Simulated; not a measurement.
# YB4Mo with scattered vacancies (1533 atoms) under strain, part 2 of 2

How stiff is YB4Mo with scattered vacancies (1533 atoms)?

Kohn-Sham DFT, PBE, PAW (set soft_2), plane waves.

The cell: 256 Y, 1021 B and 256 Mo. The main run has no spin polarisation. The Brillouin zone is sampled at Γ only.

So far. Step 2 (Single point at the start): The r.m.s. force at the start is 1.3 eV/Å. Step 3 (Cell and atoms relaxed): The relaxation converged after 7 steps, with a largest force component of 0.037 eV/Å.

## 4. Single point at the relaxed geometry (continued)

The levels nearest the highest filled one (over half full), pooled over k-points and spins:

```csv
level less the highest filled one (eV),occupation
-0.0756,2
-0.0624,2
-0.0583,2
-0.0388,1.99
-0.0055,1.60
0,1.41
0.155,0
0.252,0
0.265,0
0.268,0
0.277,0
0.286,0
```

Levels near the Fermi energy are neither full nor empty under the smearing, so no gap is quoted. Mean Löwdin charges: B -0.34, Mo +0.66, Y +0.74 e. Within 0.4 eV of the Fermi level the largest share is Mo d (51 % of the projected weight).

## 5. Volume -3 %

The relaxed cell is scaled evenly and the atoms are relaxed again; the stress at the end gives one point of P(V).

input.yaml reads:

```yaml
crystal:
  lattice:
    - [23.89092, 0.00435, 4.0e-05]
    - [0.00421, 23.07805, -3.0e-05]
    - [5.0e-05, -4.0e-05, 28.62704]
  atoms:
    [... the 1533 atom lines of step 4 ...]
kpoints:
  mp_grid: { grid: [1, 1, 1] }
hamiltonian:
  xc: pbe
scf:
  occupations: { method: gaussian, width: 0.025 }
output:
  forces: true
  eigenvalues: true
  stress: true
relax:
  f_tol: 0.05
  max_steps: 70
```

Started as:

```bash
> dft run input.yaml --threads 32 --pin off --max-ram 143360MiB --backend cuda --events-out ev --progress --plain --runs-dir out
```

Numbers of over 12 decimals in the logs are rounded to 6 here.

Output:

```text
Warning: output.stress: scf.convergence.dr2_threshold = 1e-7 eV (the SCF's general default) is looser than the 1.08e-8 eV advised for a printed stress (1e-10 eV for each atom of the cell: 1533, of which 108 are counted). What an SCF threshold leaves in a stress goes as its square root, and in the free energy as the threshold itself, and one threshold admits the most on a small cell: [...]
[...]
projector tables: rebuilt, as memory chose (as under --projector-tables rebuilt)
[...]
Crystal: 1533 atoms, lattice volume = 15783.685 Å³
Basis set: ecut = 420 eV, 308595 PW (Γ), exchange–correlation on 320×320×384 points (8 copies of the dense FFT grid, shifted against one another)
Bands: 6265, of which v1, the nominal top of the filled ones, is band 4732 counted from 1 (4731 counted from 0)
Symmetry: 1 space group operations
[...]
k-points: 1
[...]
SCF iter   1: F=—  HF=-2414145.643166 eV  |F-HF|=—  |Δ(HF+E_count)|=         —  Δρ=6.64e-3  dr2=8.82e0  ethr=1.77e-3  ⟨swp⟩=6.0  Hψ=21864  notcnv=0  defer=1241
[...]
SCF iter   2: F=—  HF=-2414144.296460 eV  |F-HF|=—  |Δ(HF+E_count)|=    1.35e0  Δρ=3.47e-3  dr2=2.03e0  ethr=9.32e-5  ⟨swp⟩=2.0  Hψ=7236  notcnv=0  defer=1501
[...]
SCF iter   7: F=-2414143.922707 eV  HF=-2414143.922709 eV  |F-HF|=1.91e-6  |Δ(HF+E_count)|=   3.99e-6  Δρ=3.36e-6  dr2=3.71e-6  ethr=6.60e-10  ⟨swp⟩=14.0  Hψ=31088  notcnv=0
SCF 1 converged in 7 iterations: F = -2414143.922707 eV  dr2 = 3.71e-6
[...]
relax step   1: F+E_penalty+E_count = -2414143.92270720 eV  Δ(F+E_penalty+E_count) = +0.000e0 eV  max|allowed force component| = 3.059e-1 eV/Å  Δτ_max = 0.0000 Å  (7 SCF iters, dr2 threshold 6.25e-5 eV, accepted)
[...]
relax step   2: F+E_penalty+E_count = -2414144.10758445 eV  Δ(F+E_penalty+E_count) = -1.849e-1 eV  max|allowed force component| = 2.364e-1 eV/Å  Δτ_max = 0.0335 Å  (6 SCF iters, dr2 threshold 5.85e-6 eV, accepted)
[...]
relax step   3: F+E_penalty+E_count = -2414144.28634906 eV  Δ(F+E_penalty+E_count) = -1.788e-1 eV  max|allowed force component| = 9.681e-2 eV/Å  Δτ_max = 0.0229 Å  (6 SCF iters, dr2 threshold 3.49e-6 eV, accepted)
[...]
relax step   4: F+E_penalty+E_count = -2414144.29693669 eV  Δ(F+E_penalty+E_count) = -1.059e-2 eV  max|allowed force component| = 5.592e-2 eV/Å  Δτ_max = 0.0065 Å  (7 SCF iters, accepted)
[...]
relax step   5: F+E_penalty+E_count = -2414144.28841295 eV  Δ(F+E_penalty+E_count) = +8.524e-3 eV  max|allowed force component| = 1.623e-1 eV/Å  Δτ_max = 0.0244 Å  (7 SCF iters, rejected (line search))
[...]
relax step   6: F+E_penalty+E_count = -2414144.29822391 eV  Δ(F+E_penalty+E_count) = -1.287e-3 eV  max|allowed force component| = 1.346e-2 eV/Å  Δτ_max = 0.0077 Å  (7 SCF iters, accepted)
SCF converged after 7 iterations
Free energy (F): -2414144.298224 eV
[...]
Internal energy: -2414144.275743 eV  (E = F + TS)
E sigma→0 (E₀):  -2414144.286983 eV
Entropy (-TS):   -0.022481 eV (-0.015 meV/atom)
Fermi energy:    15.041996 eV
[...]
--- Forces (eV/Å), atoms counted from 1 ---
[... 1533 lines of forces left out ...]
  max |Σ_I F_I| component: 8.25e-5 eV/Å
--- Stress (GPa, compression-positive) ---
        7.087335       0.013184       0.000019
        0.013184       7.145933      -0.000271
        0.000019      -0.000271       6.639861
  P = ⅓ Tr σ = 6.9577 GPa (69.577 kbar)
--- Band table (eV) ---
[... left out ...]
--- Relaxed structure (6 steps of the walk, 5 accepted, 0 SCFs on fresh bases) ---
[...]
atoms:
[... 1533 atom lines left out ...]
```

Run time: 5.6 min. Hardware: 1 × NVIDIA GB200 with 32 threads of Arm Neoverse V2, shared host; peak memory 8.6 GiB; 9.9 min of CPU time.

The program notes that the SCF threshold is loose for the stress.

The relaxation converged after 6 steps, 0.376 eV below its start, with a largest force component of 0.013 eV/Å.

Volume -3 %: the energy stands 10.3 eV above that of the reference, at a pressure of 6.96 GPa.

## 6. Volume +3 %

The relaxed cell is scaled to another volume.

Input and log are left out; they have the form of those shown for this kind of step.

The job ended after 6.2 min (1 × NVIDIA GB200 with 32 threads of Arm Neoverse V2, shared host; peak memory 9 GiB; 11 min of CPU time).

The relaxation converged after 6 steps, 0.353 eV below its start, with a largest force component of 0.013 eV/Å.

Volume +3 %: the energy stands 9.32 eV above that of the reference, at a pressure of -5.98 GPa.

## 7. Volume -6 %

The relaxed cell is scaled to another volume.

Input and log are left out; they have the form of those shown for this kind of step.

Wall time 4.9 min (1 × NVIDIA GB200 with 32 threads of Arm Neoverse V2, shared host); peak memory 8.4 GiB.

The relaxation converged after 6 steps, 1.55 eV below its start, with a largest force component of 0.020 eV/Å.

Volume -6 %: the energy stands 43.5 eV above that of the reference, at a pressure of 15.0 GPa.

## 8. Pressure against volume

Atoms are relaxed at each volume, in the scaled cell.

```csv
volume change (%),volume (Å³/atom),energy change (meV/atom),pressure (GPa),largest move on relaxing (Å),bonds
-6,9.978,28.40,15.03,0.09,7653
-3,10.296,6.74,6.96,0.05,7653
+0,10.614,0.00,0.00,-,7653
+3,10.933,6.08,-5.98,0.05,7653
```

## 9. Outcome

The bulk modulus, from the slope of pressure against ln V over the three points nearest the relaxed volume, is 216 GPa; a quadratic over all points gives a pressure derivative of about 4.2.

**Limits.** Strains are finite and relaxations stop at the force tolerance of the input, which can leave moduli too stiff; they are those of a static cell at zero temperature. Volumes are changed with the cell's shape held, so in an anisotropic solid the modulus lies over the one under free hydrostatic load. The program notes that the SCF threshold of the relaxations is loose for the stress. The electron count is odd and the run has no spin polarisation, so levels at the top are partly filled by construction.

The DFT runs together took 25 min of wall time.

[Logs are printed without paths, hosts, clocks, repeated set-up lines and the standing remarks that a program may print on its own settings, such as how far it seeks lower states.]

[Hosts, paths, dates, database ids (printed as entryN), source tags and the programs' standing remarks are cut or masked in the printed files.]
